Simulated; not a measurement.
# Effective band structure of Li with a Li vacancy, part 2 of 2

How much of the parent's band structure survives the defect in Li with a Li vacancy?

DFT, PBE, plane-wave PAW, default files, scalar-relativistic.

So far. Step 2 (The host crystal): At the Fermi level the DOS is 0.48 states/eV a cell.

## 4. Unfolding onto the small cell

The supercell folds the bands of 16 small cells together. Projecting each state on the small cell's wave vectors undoes that and gives the initial-state part of what angle-resolved photoemission maps, without matrix elements.

input.yaml reads:

```yaml
crystal:
  lattice:
    - [-5.26395, 5.26395, 1.75465]
    - [5.26395, -1.75465, 5.26395]
    - [1.75465, 5.26395, -5.26395]
  atoms:
    - { symbol: Li, position: [-0.0135237218, -0.006242364, -0.0135237218] }
    - { symbol: Li, position: [0.5034428867, 0.0090847263, 0.5034428867] }
    - { symbol: Li, position: [0.4342211599, 0.1387147636, 0.9633104965] }
    - { symbol: Li, position: [0.3157788401, 0.3612852364, 0.7866895035] }
    - { symbol: Li, position: [0.2465571133, 0.4909152737, 0.2465571133] }
    - { symbol: Li, position: [0.1877062333, 0.6457540015, 0.7036472874] }
    - { symbol: Li, position: [0.140135651, 0.7735291417, 0.140135651] }
    - { symbol: Li, position: [0.0463527126, 0.8542459985, 0.5622937667] }
    - { symbol: Li, position: [0.9633104965, 0.1387147636, 0.4342211599] }
    - { symbol: Li, position: [0.875, 0.25, 0.875] }
    - { symbol: Li, position: [0.7866895035, 0.3612852364, 0.3157788401] }
    - { symbol: Li, position: [0.7635237218, 0.506242364, 0.7635237218] }
    - { symbol: Li, position: [0.7036472874, 0.6457540015, 0.1877062333] }
    - { symbol: Li, position: [0.609864349, 0.7264708583, 0.609864349] }
    - { symbol: Li, position: [0.5622937667, 0.8542459985, 0.0463527126] }
kpoints:
  mp_grid: { grid: [4, 6, 4] }
scf:
  occupations: { method: fermi_dirac, width: 0.05 }
  n_extra_bands: 18
hamiltonian:
  xc: pbe
  pseudopotentials: { kind: paw }
output:
  forces: true
  stress: true
  dos:
    projected: true
    de: 0.05
    e_range: [-30, 12]
    method: { smearing: { sigma: 0.1, scheme: gaussian } }
  eigenstates:
    kpoints:
      - [0.0, 0.0, 0.0]
      - [0.15, -0.05, 0.15]
      - [0.3, -0.1, 0.3]
      - [0.45, -0.15, 0.45]
      - [-0.4, -0.2, -0.4]
      - [-0.25, -0.25, -0.25]
      # [... 30 more points ...]
      - [0.125, -0.125, -0.375]
      - [0.0625, -0.3125, -0.1875]
    e_range: [-9.0, 4.0]
    unfold: { supercell_matrix: [[2, -1, 0], [1, 3, 1], [0, -1, 2]] }
```

Started as:

```bash
$ dft run input.yaml --threads 2 --pin off --max-ram 6144MiB --backend cpu --events-out ev --progress --plain --runs-dir out
```

Numbers of over 12 decimals in the logs are rounded to 6 here.

The program printed:

```text
[...]
Crystal: 15 atoms, lattice volume = 345.741 Å³
Basis set: ecut = 420 eV, 6775 PW (Γ), exchange–correlation on 108×108×108 points (8 copies of the dense FFT grid, shifted against one another)
Bands: 41, of which v1, the nominal top of the filled ones, is band 23 counted from 1 (22 counted from 0)
Symmetry: 4 space group operations
[...]
k-points: 34 of 96
[...]
SCF iter   1: F=—  HF=-3069.669290 eV  |F-HF|=—  |Δ(HF+E_count)|=         —  Δρ=5.45e-4  dr2=2.87e-3  ethr=1.77e-3  ⟨swp⟩=9.9  Hψ=8784  notcnv=0  defer=77
[...]
SCF iter   7: F=-3069.670745 eV  HF=-3069.670745 eV  |F-HF|=3.37e-8  |Δ(HF+E_count)|=   1.57e-7  Δρ=1.54e-6  dr2=5.13e-8  ethr=2.22e-10  ⟨swp⟩=10.8  Hψ=6156  notcnv=0
SCF 1 converged in 7 iterations: F = -3069.670745 eV  dr2 = 5.13e-8
[...]
NSCF: frozen V_eff on 38 k-points
SCF converged after 7 iterations
Free energy (F): -3069.670745 eV
[...]
Internal energy: -3069.606517 eV  (E = F + TS)
E sigma→0 (E₀):  -3069.638631 eV
Entropy (-TS):   -0.064228 eV (-4.282 meV/atom)
Fermi energy:    0.644347 eV
[...]
--- Forces (eV/Å), atoms counted from 1 ---
  atom   1  Li    -0.00162034     0.00087641    -0.00162034
  atom   2  Li    -0.00479372     0.00208224    -0.00479372
  atom   3  Li     0.00243481     0.00257680     0.00395606
  atom   4  Li    -0.00243481    -0.00257680    -0.00395606
  atom   5  Li     0.00479372    -0.00208224     0.00479372
  atom   6  Li    -0.00208616     0.00183825     0.00291434
  atom   7  Li     0.00270476     0.00044095     0.00270476
  atom   8  Li    -0.00291434    -0.00183825     0.00208616
  atom   9  Li     0.00395606     0.00257680     0.00243481
  atom  10  Li     0.00000000     0.00000000     0.00000000
  atom  11  Li    -0.00395606    -0.00257680    -0.00243481
  atom  12  Li     0.00162034    -0.00087641     0.00162034
  atom  13  Li     0.00291434     0.00183825    -0.00208616
  atom  14  Li    -0.00270476    -0.00044095    -0.00270476
  atom  15  Li     0.00208616    -0.00183825    -0.00291434
  max |Σ_I F_I| component: 1.73e-18 eV/Å
--- Stress (GPa, compression-positive) ---
       -1.081700      -0.154484       0.011469
       -0.154484      -0.936211      -0.154484
        0.011469      -0.154484      -1.081700
  P = ⅓ Tr σ = -1.0332 GPa (-10.332 kbar)
--- Band table (eV; the first three rows and the last of 34) ---
  k-point 0: bands = [... 19 lower, -0.1562, 0.2690, 0.2992, 0.3161, 0.4371, 0.5145, 0.5556, 0.7507, ... 14 higher]
  k-point 1: bands = [... 19 lower, -0.1264, 0.0120, 0.1332, 0.1864, 0.7387, 0.9812, 1.0881, 1.2313, ... 14 higher]
  k-point 2: bands = [... 19 lower, -0.1141, -0.0108, 0.1249, 0.2077, 0.5699, 0.8606, 1.6479, 1.8839, ... 14 higher]
  k-point 33: bands = [... 19 lower, -0.7484, -0.6076, 0.6666, 0.7712, 1.0841, 1.6559, 1.7387, 1.8710, ... 14 higher]
```

Run time: 29 s. Hardware: 2 threads of Arm Neoverse V1, shared host; peak memory 0.75 GiB.

Numbers from this step:

```yaml
pressure: -1.033 GPa
share_of_occupied_states_in_no_projected_shell: 0.0852 of the occupied states in the window
dos_at_the_fermi_level: 7.850 states/eV/cell
```

A(k,E), total over k along the path and E. Zero: Fermi level.

Values in eV⁻¹, 12 rows by 16 columns, each cell a mean:
```
0.00 0.01 0.07 0.18 0.38 0.65 0.15 0.00 0.00 0.01 0.22 1.01 0.81 0.28 1.05 0.70
0.00 0.01 0.09 0.09 0.21 0.20 0.04 0.00 0.00 0.01 0.27 0.74 0.76 0.04 0.35 0.16
0.00 0.01 0.28 0.02 0.08 0.43 0.07 0.01 0.00 0.01 0.19 0.07 0.10 0.03 0.13 0.42
0.01 0.03 0.28 0.01 0.03 0.34 0.32 0.01 0.01 0.05 0.23 0.03 0.03 0.02 0.03 0.41
0.02 0.17 0.17 0.01 0.01 0.04 0.31 0.03 0.02 0.21 0.13 0.01 0.02 0.01 0.01 0.04
0.05 0.39 0.03 0.00 0.01 0.01 0.17 0.23 0.05 0.42 0.02 0.01 0.01 0.01 0.01 0.01
0.64 0.28 0.01 0.00 0.00 0.01 0.03 0.54 0.64 0.20 0.01 0.00 0.00 0.00 0.00 0.01
0.18 0.02 0.00 0.00 0.00 0.00 0.01 0.08 0.17 0.02 0.00 0.00 0.00 0.00 0.00 0.00
0.02 0.01 0.00 0.00 0.00 0.00 0.00 0.01 0.02 0.01 0.00 0.00 0.00 0.00 0.00 0.00
0.01 0.00 0.00 0.00 0.00 0.00 0.00 0.01 0.01 0.00 0.00 0.00 0.00 0.00 0.00 0.00
0.00 0.00 0.00 0.00 0.00 0.00 0.00 0.00 0.00 0.00 0.00 0.00 0.00 0.00 0.00 0.00
0.00 0.00 0.00 0.00 0.00 0.00 0.00 0.00 0.00 0.00 0.00 0.00 0.00 0.00 0.00 0.00
```
Columns: k along the path (Å⁻¹) from 0 to 8.32 (not evenly spaced); rows upwards: E (eV) from -8.7 to 3.7.

Peaks of A(k,E) at the labelled points: for each region the eleven nearest the zero at most, each over 6 % of that point's highest, less those above the energy where the solved bands run out; weight and spread sum the levels within three half widths or 0.3 eV, so near peaks share levels. Peaks of the spectral function:

```csv
point,weight on,E (eV),A (1/eV),weight near the peak,rms spread of levels (eV)
Γ,total,-3.42,1.559,0.979,0
H,total,-1.36,0.016,0.011,0.091
H,total,0.1,0.019,0.015,0.166
H,total,1.7,0.035,0.024,0.114
H,total,3.1,0.033,0.064,0.251
H,total,3.66,0.079,0.063,0.241
N,total,0.32,1.232,0.95,0.165
N,total,3.04,1.477,0.954,0.046
P,total,3.36,3.697,2.777,0.167
```

The DOS has structure finer than the step of the table below, so its rows give means over 0.25 eV, whole bins alone (the curve runs from -5.12 to 3.98 eV). Peaks (eV: height): total -2.025: 5.10, 0.075: 9.07, 3.475: 11.8; Li 2s -2.725: 3.57, -2.025: 5.00, -1.325: 5.87, 0.075: 6.10, 3.175: 5.40; Li 2p* 0.975: 5.47, 1.775: 4.31, 3.475: 8.14.

* holds the states left over by the projection beside any projected weight of its own. The DOS by E, zero at the Fermi level; means over each step; values in states/eV/cell:

```csv
E (eV),total,Li 2s,Li 2p*
-3.75,5.7e-4,5.7e-4,0
-3.50,0.220,0.220,4.3e-4
-3.25,1.37,1.37,0.00371
-3.00,2.16,2.15,0.00984
-2.75,3.21,3.19,0.0219
-2.50,2.85,2.82,0.0291
-2.25,3.89,3.83,0.0587
-2.00,4.66,4.56,0.0957
-1.75,3.62,3.52,0.103
-1.50,5.01,4.80,0.209
-1.25,5.61,5.30,0.311
-1.00,5.49,5.07,0.414
-0.75,5.74,5.14,0.598
-0.50,6.19,5.25,0.936
-0.25,6.44,5.08,1.36
0.00,7.83,5.47,2.36
0.25,8.42,5.12,3.30
0.50,7.90,3.49,4.41
0.75,8.05,2.96,5.09
1.00,7.50,2.48,5.02
1.25,7.06,2.23,4.83
1.50,5.17,1.30,3.87
1.75,4.84,0.766,4.08
2.00,3.59,0.481,3.11
2.25,3.50,0.645,2.85
2.50,1.72,0.276,1.44
2.75,2.37,0.271,2.10
3.00,5.96,2.04,3.92
3.25,10.3,4.61,5.66
3.50,11.1,3.38,7.68
3.75,9.18,2.42,6.77
```

This run's widths, added to any smearing of the DOS itself: Gaussian 0.15 eV, Lorentzian 0.1 eV. Table of intensity by binding energy, zero at the Fermi level; values in % of the maximum within 13 eV:

```csv
binding energy (eV),21.2 eV,100 eV,1486.7 eV = 2150 eV = 9251.7 eV
-1.38,0.762,0.753,0.751
-1.18,0.941,0.930,0.927
-0.97,1.20,1.19,1.18
-0.68,1.92,1.89,1.88
-0.47,2.98,2.92,2.91
-0.28,6.09,5.95,5.92
-0.07,29.1,28.2,28.0
0.03,58.9,57.2,56.8
0.23,92.1,90.0,89.6
0.42,98.5,97.0,96.7
0.62,97.3,96.4,96.2
0.82,96.1,95.6,95.5
1.12,96.5,96.3,96.3
1.32,99.7,99.8,99.8
1.52,86.9,87.0,87.1
1.73,70.2,70.4,70.5
2.02,84.6,84.9,85.0
2.23,74.5,74.9,74.9
2.42,57.4,57.7,57.7
2.62,56.1,56.4,56.5
2.92,45.4,45.7,45.7
3.12,34.9,35.1,35.1
3.33,19.8,19.9,19.9
3.52,5.56,5.58,5.59
3.83,1.60,1.60,1.61
4.03,1.12,1.12,1.12
4.22,0.852,0.854,0.854
4.42,0.684,0.685,0.685
4.72,0.519,0.520,0.520
4.92,0.443,0.444,0.444
5.12,0.384,0.384,0.384
```

Maxima picked by a test of local sharpness, so broad peaks and shoulders can be missing; peaks within 0.45 eV of a curve's cut are left out. Valence peaks, by row:

```csv
photon energy (eV),binding energy (eV),height (% of the maximum within 13 eV),main shell,its share (%)
21.2,2.75,59.08,Li 2s,99.88
21.2,2,84.95,Li 2s,99.69
21.2,1.3,100,Li 2s,99.22
21.2,1.05,96.76,Li 2s,98.94
21.2,0.75,97.86,Li 2s,98.4
21.2,0.5,99.24,Li 2s,97.66
100,2.75,59.4,Li 2s,99.98
100,2,85.28,Li 2s,99.94
100,1.3,100,Li 2s,99.85
100,1.05,96.54,Li 2s,99.8
100,0.75,97.2,Li 2s,99.69
100,0.5,97.99,Li 2s,99.55
1487,2.75,59.47,Li 2s,100
1487,2,85.35,Li 2s,100
1487,1.3,100,Li 2s,99.99
1487,1.05,96.49,Li 2s,99.99
1487,0.75,97.05,Li 2s,99.99
1487,0.5,97.7,Li 2s,99.98
2150,2.75,59.47,Li 2s,100
2150,2,85.35,Li 2s,100
2150,1.3,100,Li 2s,100
2150,1.05,96.49,Li 2s,100
2150,0.75,97.05,Li 2s,99.99
2150,0.5,97.7,Li 2s,99.99
9252,2.75,59.47,Li 2s,100
9252,2,85.35,Li 2s,100
9252,1.3,100,Li 2s,100
9252,1.05,96.49,Li 2s,100
9252,0.75,97.05,Li 2s,100
9252,0.5,97.69,Li 2s,100
```

Sums over each group's atoms; left-over states aren't shared out by site. Site centres, by row:

```csv
group,element,shell,occupied states,centre of occupied part (eV),centre up to the window's top (eV)
Li1,Li,2s,1.873,-1.448,-0.1731
Li2,Li,2s,1.809,-1.398,-0.1316
Li3,Li,2s,3.628,-1.398,-0.07733
Li6,Li,2s,3.71,-1.447,-0.165
Li7,Li,2s,1.806,-1.391,-0.08147
Li10,Li,2s,0.8997,-1.463,-0.1341
```

Table of broadened DOS, unweighted empty DOS by E, zero at the Fermi level; read off at these points:

E (eV), broadened DOS, unweighted empty DOS (states/eV/cell) and a bar:
```
    -0.93        0.0 
    -0.72        0.0 
    -0.53        0.1 
    -0.33        0.6 ##
    -0.12        2.4 #######
    -0.03        3.9 ###########
     0.07        5.3 ################
     0.28        7.4 ######################
     0.47        8.0 ########################
     0.57        8.0 ########################
     0.68        8.0 ########################
     0.88        7.7 #######################
     1.07        7.2 #####################
     1.38        6.2 ##################
     1.57        5.3 ################
     1.77        4.5 #############
     1.98        3.9 ############
     2.17        3.3 ##########
     2.38        2.7 ########
     2.58        2.4 #######
     2.77        3.4 ##########
     2.98        5.8 #################
     3.17        8.6 #########################
     3.38       10.1 ##############################
```

Recipe: projected DOS times atomic cross section and asymmetry factor (linear light, 0° from the polarisation), occupied states only, Fermi edge at 300 K, a Lorentzian width of 0.1 eV growing by 0 eV per eV of binding energy, and a resolution of 0.15 eV. Curves are cut 10 eV under the photon energy, above any shell that the free atom's threshold puts out of reach, or at the lower edge of the window: 5.2 eV at 21.2 eV, 5.2 eV at 100 eV, 5.2 eV at 1486.7 eV, 5.2 eV at 2150 eV and 5.2 eV at 9251.7 eV. A star in tables and legends marks shells that hold the states left over by the projection (8.5 % of the filled ones), a stand-in for orbitals that the files don't project on. Matrix elements of the solid and inelastic losses aren't modelled, nor non-dipole terms, which matter above 3 keV.

How the area divides among the shells (%):

```csv
shell,21.2 eV,100 eV,1486.7 eV,2150 eV,9251.7 eV
Li 2s,98.7,99.8,100.0,100.0,100.0
```

States with weight above 0.08 nearest the zero at Γ of the zone, within the window kept, -3.4 to 4.0 eV (levels that the program groups as degenerate share a row):

```csv
E (eV),"weight, total"
-3.42,0.98
```

States with weight above 0.08 nearest the zero at N of the zone, within the window kept, -3.4 to 4.0 eV (levels that the program groups as degenerate share a row):

```csv
E (eV),"weight, total"
0.31,0.48
0.31,0.24
0.69,0.23
3.01,0.48
3.07,0.46
```

States with weight above 0.08 nearest the zero at P of the zone, within the window kept, -3.4 to 4.0 eV (levels that the program groups as degenerate share a row):

```csv
E (eV),"weight, total"
3.27,0.42
3.32,0.78
3.39,0.91
3.49,0.40
3.93,0.20
```

The largest force component on a free atom is 0.005 eV/Å, so the atoms are at rest for these settings too. At the Fermi level the DOS is 7.85 states/eV a cell.

## 5. Outcome

```json
{
 "least gap of the main run, on its meshes and path": "under 0.05 eV or none",
 "weight of the stored levels near the edges (6 eV each way at most) held by levels of under half a state": "35 %, in 3.2 levels a point",
 "strongest listed peak within 13 eV of the zero, at 1486.7 eV": "1.3 eV binding, mostly Li 2s",
 "strongest listed peak within 13 eV of the zero, at 21.2 eV": "1.3 eV binding, mostly Li 2s"
}
```

What this shows: In Li with a Li vacancy, 45 % of the unfolded weight of the stored levels near the edges (6 eV each way at most) lies in levels of weight 0.8 or more, which follow one band of the small cell, and 35 % in levels under 0.5; close or degenerate levels can share a band's weight without a visible splitting, and the cell has no clear gap on its mesh. Point labels of the unfolded spectra are those of the small cell's ideal zone; band tables of other cells use their own zones, and a strained cell shifts the points a little. One cell of 15 atoms and one direction of each star were sampled; over many such cells the split levels would merge into broadened bands.

[Logs are printed without paths, hosts, clocks, repeated set-up lines and the standing remarks that a program may print on its own settings, such as how far it seeks lower states.]

[Hosts, paths, dates, database ids (printed as entryN), source tags and the programs' standing remarks are cut or masked in the printed files.]

[Maps of the electrostatic potential energy from the program leave out the sawtooth potential of an applied field or a dipole correction, so their vacuum need not be flat; work functions include it.]
